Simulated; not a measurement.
# NbRu: Hubbard U from linear response

Aim: a Hubbard U for Nb and Ru in NbRu from linear response, and how it converges.

Calculated with an electronic-structure code; functionals named at each step; plane waves, collinear spin, no spin–orbit coupling.

Report form: the programs' logs are mostly left out.

## 1. Set-up

The structure is cubic, space group Pm-3m (No. 221). The conventional cell has a = 3.184 Å, b = 3.184 Å, c = 3.184 Å, α = 90.00°, β = 90.00°, γ = 90.00°. Nb has 8 Ru at 2.76 Å nearest. Nearest to Ru lie 8 Nb at 2.76 Å. Farther neighbours are not listed.

## 2. Choosing the state

The response depends on the magnetic state, so a state is chosen first.

3 starts were run under PBE; the lowest per atom is taken, and its run is shown. Energies are taken at zero occupation width. All starts end non-magnetic.

input.yaml reads:

```yaml
crystal:
  lattice:
    - [3.184, 0.0, 0.0]
    - [0.0, 3.184, 0.0]
    - [0.0, 0.0, 3.184]
  atoms:
    - { symbol: Nb, position: [0.0, 0.0, 0.0], spin: 1.0 }
    - { symbol: Ru, position: [0.5, 0.5, 0.5], spin: 1.5 }
magnetization:
  spin_polarized: true
kpoints:
  mp_grid: { grid: [12, 12, 12] }
hamiltonian:
  xc: pbe
scf:
  occupations: { method: fermi_dirac, width: 0.09 }
output:
  eigenvalues: true
```

The run is started by

```sh
$ dft run input.yaml --threads 4 --pin off --max-ram 8192MiB --backend cpu --events-out ev --progress --plain --runs-dir out
```

Wall time 6.8 s (4 threads of Arm Neoverse V1, shared host); peak memory 0.43 GiB.

```csv
start,atoms,final state,energy (meV an atom)
parallel ++,2,non-magnetic,0.0
"compensated q=(0,1/2,1/2) +−+−",4,non-magnetic,0.2
"compensated q=(1/2,1/2,1/2) +−+−",4,non-magnetic,0.2
```

No atom keeps a moment above 0.05 μB.

Spin density of the compensated q=(0,1/2,1/2) +−+− start:

## 3. PBE

A run without U, to see what the plain functional makes of this start.

input.yaml reads:

```yaml
crystal:
  lattice:
    - [3.184, 0.0, 0.0]
    - [0.0, 3.184, 0.0]
    - [0.0, 0.0, 3.184]
  atoms:
    - { symbol: Nb, position: [0.0, 0.0, 0.0] }
    - { symbol: Ru, position: [0.5, 0.5, 0.5] }
kpoints:
  mp_grid: { grid: [13, 13, 13] }
hamiltonian:
  xc: pbe
scf:
  occupations: { method: fermi_dirac, width: 0.1 }
output:
  eigenvalues: true
magnetization:
  spin_polarized: false
```

The job ended after 0.74 s (4 threads; peak memory 0.33 GiB).

Numbers from this step:

* magnetization: 0 μB
* final state: non-magnetic

Spin is switched off in this run, so a non-magnetic state is imposed, not found.

## 4. PBE, one cell

The cheapest recipe shifts the site in the one cell.

input.yaml, the sections that differ from step 3:

```yaml
kpoints:
  mp_grid: { grid: [9, 9, 9] }
hamiltonian:
  xc: pbe
  hubbard:
    sites:
      - { species: Nb, l: d, u_eff: linear-response }
      - { species: Ru, l: d, u_eff: linear-response }
    projectors: ortho-atomic
# crystal, scf, output, magnetization: as in step 3
```

Elapsed: 1.9 s, on 4 threads; peak memory 0.3 GiB; 6.4 s of CPU time.

Site by site:

```csv
site,electrons,χ₀ (1/eV),χ (1/eV),U (eV)
Nb1,4.148,-0.8366,-0.2304,3.16
Ru2,7.297,-0.8838,-0.1898,4.21
```

For Nb1 the on-site elements alone give 1/χ₀ − 1/χ = 3.15 eV, the inverses of the full matrices 1.20 eV, and the program reports 3.16 eV, after an interpolation towards a dense mesh that it makes on unshifted meshes and on single cells of several shells. The state, moments and gap printed next belong to the closing SCF at this U.

Read from the output:

| Item | Value |
| --- | --- |
| magnetization | 0 μB |
| final state | non-magnetic |

U on Nb is 3.16 eV. All images of the site are shifted together here, so the value is not converged.

Spin is switched off in this run, so a non-magnetic state is imposed, not found.

## 5. PBE, q-mesh 2×2×2

A mesh of wavevectors stands for a supercell in which the shifted site is farther from its images.

input.yaml: that of step 4 with these lines changed.

```diff
@@ -9,3 +9,3 @@
 kpoints:
-  mp_grid: { grid: [9, 9, 9] }
+  mp_grid: { grid: [10, 10, 10] }
 hamiltonian:
@@ -17,2 +17,3 @@
     projectors: ortho-atomic
+    lr: { qmesh: [2, 2, 2] }
 scf:
```

The job ended after 20 s (4 threads; peak memory 0.45 GiB; 76 s of CPU time).

Site by site:

```csv
site,electrons,χ₀ (1/eV),χ (1/eV),U (eV)
Nb1,4.151,-1.365,-0.3044,2.65
Ru2,7.299,-1.321,-0.2091,4.15
```

For Nb1 the on-site elements alone give 1/χ₀ − 1/χ = 2.55 eV, the inverses of the full matrices 2.34 eV, and the program reports 2.65 eV, after an interpolation towards a dense mesh that it makes on unshifted meshes and on single cells of several shells. The state, moments and gap printed next belong to the closing SCF at this U.

Read from the output:

| Item | Value |
| --- | --- |
| magnetization | 0 μB |
| final state | non-magnetic |

U on Nb is 2.65 eV here against 3.16 eV (-16 %) in the run that differs in the way the response is sampled and in its k-mesh (PBE, one cell), at 12 times its CPU time.

Spin is switched off in this run, so a non-magnetic state is imposed, not found.

## 6. PBE, q-mesh 2×2×2

This input is changed on purpose, to see how the response run answers a poor choice.

input.yaml, the sections that differ from step 5:

```yaml
kpoints:
  mp_grid: { grid: [12, 12, 12] }
hamiltonian:
  xc: pbe
  hubbard:
    sites:
      - { species: Nb, l: d, u_eff: linear-response }
      - { species: Ru, l: d, u_eff: linear-response }
    projectors: ortho-atomic
    lr: { qmesh: [2, 2, 2], d_alpha: 0.05 }
scf:
  occupations: { method: fermi_dirac, width: 0.1 }
  max_iter: 100
# crystal, output, magnetization: as in step 5
```

Elapsed: 0.06 s, on 4 threads; peak memory 0.077 GiB.

The input was rejected at the start.

The program's message: “Error: inconsistent input (hamiltonian.hubbard.lr.d_alpha, hamiltonian.hubbard.lr.qmesh): on qmesh the responses are derivatives, which take no amplitude; drop d_alpha or qmesh”

The fault put into the input: d_alpha beside a q mesh.

## 7. PBE, shifted q-mesh 2×2×2

A mesh of wavevectors stands for a supercell in which the shifted site is farther from its images; shifted off q = 0, it leaves out the wavevector at which all images move together.

input.yaml: that of step 6 with these lines changed.

```diff
@@ -17,6 +17,5 @@
     projectors: ortho-atomic
-    lr: { qmesh: [2, 2, 2], d_alpha: 0.05 }
+    lr: { qmesh: [2, 2, 2], qmesh_shift: [0.5, 0.5, 0.5] }
 scf:
   occupations: { method: fermi_dirac, width: 0.1 }
-  max_iter: 100
 output:
```

Elapsed: 22 s, on 4 threads; peak memory 0.73 GiB.

Site by site:

```csv
site,electrons,χ₀ (1/eV),χ (1/eV),U (eV)
Nb1,4.151,-1.437,-0.3048,2.68
Ru2,7.299,-1.281,-0.2051,4.23
```

For Nb1 the on-site elements alone give 1/χ₀ − 1/χ = 2.59 eV, the inverses of the full matrices 2.68 eV, and the program reports 2.68 eV. The state, moments and gap printed next belong to the closing SCF at this U.

This step gave:

* magnetization: 0 μB
* final state: non-magnetic

U on Nb is 2.68 eV here against 2.65 eV (+1 %) in the run that differs in the way the response is sampled and in its k-mesh (PBE, q-mesh 2×2×2), at 1.1 times its CPU time. Only one of the two values carries the program's interpolation, which is part of the difference.

Spin is switched off in this run, so a non-magnetic state is imposed, not found.

## 8. PBE, one cell, self-consistent

The one-shot value comes from a state without U, which may be far from the corrected one. Cycling feeds each U back until it stands.

input.yaml, the sections that differ from step 7:

```yaml
kpoints:
  mp_grid: { grid: [9, 9, 9] }
hamiltonian:
  xc: pbe
  hubbard:
    sites:
      - { species: Nb, l: d, u_eff: self-consistent }
      - { species: Ru, l: d, u_eff: self-consistent }
    projectors: ortho-atomic
    lr: { max_cycles: 12 }
# crystal, scf, output, magnetization: as in step 7
```

Wall time 6.2 s (4 threads); peak memory 0.29 GiB.

U by cycle:

```csv
cycle,U put in (eV),largest change (eV)
1,0,4.2
2,"3.17, 4.21",0.061
3,"3.10, 4.22",9.6e-4
```

Site by site:

```csv
site,electrons,χ₀ (1/eV),χ (1/eV),U (eV)
Nb1,3.977,-0.7613,-0.2268,3.11
Ru2,7.475,-0.7984,-0.1852,4.22
```

For Nb1 the on-site elements alone give 1/χ₀ − 1/χ = 3.09 eV, the inverses of the full matrices 1.19 eV, and the program reports 3.11 eV, after an interpolation towards a dense mesh that it makes on unshifted meshes and on single cells of several shells. The state, moments and gap printed next belong to the closing SCF at this U.

Numbers from this step:

- magnetization: 0 μB
- final state: non-magnetic

U on Nb is 3.11 eV here against 3.16 eV (-2 %) in the run that differs in self-consistency alone (PBE, one cell), at 3.5 times its CPU time. Both come from one cell, whose images are shifted too.

Spin is switched off in this run, so a non-magnetic state is imposed, not found.

## 9. PBE, q-mesh 2×2×2, atomic projectors

The orbitals on which electrons are counted define U, so another set of projectors gives another number.

input.yaml, the sections that differ from step 8:

```yaml
kpoints:
  mp_grid: { grid: [10, 10, 10] }
hamiltonian:
  xc: pbe
  hubbard:
    sites:
      - { species: Nb, l: d, u_eff: linear-response }
      - { species: Ru, l: d, u_eff: linear-response }
    projectors: atomic
    lr: { qmesh: [2, 2, 2] }
# crystal, scf, output, magnetization: as in step 8
```

Run time: 20 s. Hardware: 4 threads; peak memory 0.45 GiB.

Site by site:

```csv
site,electrons,χ₀ (1/eV),χ (1/eV),U (eV)
Nb1,5.863,-1.189,-0.3122,2.46
Ru2,8.202,-0.8841,-0.1589,5.36
```

For Nb1 the on-site elements alone give 1/χ₀ − 1/χ = 2.36 eV, the inverses of the full matrices 2.15 eV, and the program reports 2.46 eV, after an interpolation towards a dense mesh that it makes on unshifted meshes and on single cells of several shells. The state, moments and gap printed next belong to the closing SCF at this U.

Read from the output:

- magnetization: 0 μB
- final state: non-magnetic

U on Nb is 2.46 eV here against 2.65 eV (-7 %) in the run that differs in the projectors alone (PBE, q-mesh 2×2×2), at 0.99 times its CPU time.

Spin is switched off in this run, so a non-magnetic state is imposed, not found.

## 10. PBE, q-mesh 2×2×2, cutoff 520 eV

A mesh of wavevectors stands for a supercell in which the shifted site is farther from its images. Changed on purpose: cutoff 520 eV.

input.yaml: that of step 9 with these lines changed.

```diff
@@ -16,3 +16,3 @@
       - { species: Ru, l: d, u_eff: linear-response }
-    projectors: atomic
+    projectors: ortho-atomic
     lr: { qmesh: [2, 2, 2] }
@@ -24 +24,3 @@
   spin_polarized: false
+basis:
+  ecutwfc: 520.0
```

Wall time 24 s (4 threads); peak memory 0.52 GiB.

Bare and screened response, and U:

```csv
site,electrons,χ₀ (1/eV),χ (1/eV),U (eV)
Nb1,4.151,-1.365,-0.3044,2.65
Ru2,7.299,-1.321,-0.2092,4.15
```

For Nb1 the on-site elements alone give 1/χ₀ − 1/χ = 2.55 eV, the inverses of the full matrices 2.34 eV, and the program reports 2.65 eV, after an interpolation towards a dense mesh that it makes on unshifted meshes and on single cells of several shells. The state, moments and gap printed next belong to the closing SCF at this U.

This step gave:

```
magnetization : 0 μB
final state   : non-magnetic
```

U on Nb is 2.65 eV here against 2.65 eV (-0.0 %) in the run that differs in the settings alone (PBE, q-mesh 2×2×2), at 1.2 times its CPU time. The cutoffs differ too.

Spin is switched off in this run, so a non-magnetic state is imposed, not found.

## 11. PBE, q-mesh 3×3×3

input.yaml, the sections that differ from step 10:

```yaml
kpoints:
  mp_grid: { grid: [9, 9, 9] }
hamiltonian:
  xc: pbe
  hubbard:
    sites:
      - { species: Nb, l: d, u_eff: linear-response }
      - { species: Ru, l: d, u_eff: linear-response }
    projectors: ortho-atomic
    lr: { qmesh: [3, 3, 3] }
# crystal, scf, output, magnetization: as in step 10
# basis: removed
```

The job ended after 31 s (4 threads; peak memory 0.55 GiB; 2 min of CPU time).

Bare and screened response, and U:

```csv
site,electrons,χ₀ (1/eV),χ (1/eV),U (eV)
Nb1,4.148,-1.431,-0.3050,2.73
Ru2,7.297,-1.311,-0.2060,4.27
```

For Nb1 the on-site elements alone give 1/χ₀ − 1/χ = 2.58 eV, the inverses of the full matrices 2.61 eV, and the program reports 2.73 eV, after an interpolation towards a dense mesh that it makes on unshifted meshes and on single cells of several shells. The state, moments and gap printed next belong to the closing SCF at this U.

Numbers from this step:

```
magnetization : 0 μB
final state   : non-magnetic
```

U on Nb is 2.73 eV here against 3.16 eV (-14 %) in the run that differs in the way the response is sampled alone (PBE, one cell), at 19 times its CPU time.

Spin is switched off in this run, so a non-magnetic state is imposed, not found.

## 12. PBE, supercell ×2

An explicit supercell repeats the cell in place of a mesh of wavevectors.

input.yaml: that of step 11 with these lines changed.

```diff
@@ -9,3 +9,3 @@
 kpoints:
-  mp_grid: { grid: [9, 9, 9] }
+  mp_grid: { grid: [10, 10, 10] }
 hamiltonian:
@@ -17,3 +17,3 @@
     projectors: ortho-atomic
-    lr: { qmesh: [3, 3, 3] }
+    lr_supercell: 2
 scf:
```

Wall time 68 s (4 threads); peak memory 1.6 GiB.

The result:

```csv
site,electrons,U (eV)
Nb1,4.151,2.65
Ru2,7.299,4.15
```

Numbers from this step:

```
magnetization : 0 μB
final state   : non-magnetic
```

U on Nb is 2.65 eV here against 2.65 eV (+0.0 %) in the run that differs in the way the response is sampled alone (PBE, q-mesh 2×2×2), at 3.5 times its CPU time.

Spin is switched off in this run, so a non-magnetic state is imposed, not found.

## 13. PBE, q-mesh 2×2×2, self-consistent

input.yaml, the sections that differ from step 12:

```yaml
hamiltonian:
  xc: pbe
  hubbard:
    sites:
      - { species: Nb, l: d, u_eff: self-consistent }
      - { species: Ru, l: d, u_eff: self-consistent }
    projectors: ortho-atomic
    lr: { qmesh: [2, 2, 2], max_cycles: 10 }
# crystal, kpoints, scf, output, magnetization: as in step 12
```

Wall time 58 s (4 threads); peak memory 0.47 GiB; 3.7 min of CPU time.

U by cycle:

```csv
cycle,U put in (eV),largest change (eV)
1,0,4.1
2,"2.65, 4.15",0.072
3,"2.72, 4.19",5.8e-4
```

The response of each shell:

```csv
site,electrons,χ₀ (1/eV),χ (1/eV),U (eV)
Nb1,3.991,-1.423,-0.3010,2.72
Ru2,7.470,-1.148,-0.2028,4.19
```

For Nb1 the on-site elements alone give 1/χ₀ − 1/χ = 2.62 eV, the inverses of the full matrices 2.40 eV, and the program reports 2.72 eV, after an interpolation towards a dense mesh that it makes on unshifted meshes and on single cells of several shells. The state, moments and gap printed next belong to the closing SCF at this U.

Numbers from this step:

- magnetization: 0 μB
- final state: non-magnetic

U on Nb is 2.72 eV here against 2.65 eV (+3 %) in the run that differs in self-consistency alone (PBE, q-mesh 2×2×2), at 2.9 times its CPU time.

Spin is switched off in this run, so a non-magnetic state is imposed, not found.

## 14. Side by side

```csv
run,k-mesh,state of the response,U(Nb) (eV),U(Ru) (eV),CPU time
PBE,13×13×13,-,0,0,2.4 s
"PBE, one cell",9×9×9,spin switched off,3.16,4.21,6.4 s
"PBE, q-mesh 2×2×2",10×10×10,spin switched off,2.65,4.15,76 s
"PBE, shifted q-mesh 2×2×2",12×12×12,spin switched off,2.68,4.23,86 s
"PBE, one cell, self-consistent",9×9×9,spin switched off,3.11,4.22,22 s
"PBE, q-mesh 2×2×2, atomic projectors",10×10×10,spin switched off,2.46,5.36,75 s
"PBE, q-mesh 2×2×2, cutoff 520 eV",10×10×10,spin switched off,2.65,4.15,91 s
"PBE, q-mesh 3×3×3",9×9×9,spin switched off,2.73,4.27,2 min
"PBE, supercell ×2",10×10×10,spin switched off,2.65,4.15,4.4 min
"PBE, q-mesh 2×2×2, self-consistent",10×10×10,spin switched off,2.72,4.19,3.7 min
```

## 15. Results

| Item | Value |
| --- | --- |
| U(Nb), one-shot value on the finest mesh | 2.73 eV |
| U(Nb), self-consistent (q-mesh 2×2×2) | 2.72 eV |
| range of U(Nb) over these recipes | 2.46 to 3.16 eV |

In words: Linear response puts U for Nb in NbRu at 2.7 eV (PBE, q-mesh 3×3×3), and the recipes tried spread from 2.5 to 3.2 eV. The cheapest one-shot value (PBE, one cell) is 3.16 eV and that on the finest mesh (PBE, q-mesh 3×3×3) 2.73 eV, +16 % apart, at 19 times the CPU time. Iterating U to self-consistency took 3 cycles and ends at 2.72 eV, against 2.65 eV in one shot on the same sampling. The magnetic states on which the responses were measured: spin switched off; 3 starts finished among the 3 run to choose the order. Where spin is off, a magnetic state at the computed U was not tried and could lie lower.

1 further run of the session is left out of this account and of its counts and ranges: runs hit by known faults of a program or its files, repeats, responses too ill-conditioned to give a U, cells squeezed past sense, harmless faults, or fits whose shells could not be counted again from the structure.

[Logs and program files are shortened in this print: banners, set-up blocks, solver, clock and traceback lines can be left out without a mark of their own.]

[Logs are printed without paths, hosts, clocks, repeated set-up lines and the standing remarks that a program may print on its own settings, such as how far it seeks lower states.]

[Hosts, paths, dates, database ids (printed as entryN), source tags and the programs' standing remarks are cut or masked in the printed files.]

[Where a cell is said to come from a database of computed structures, the database is the Materials Project.]
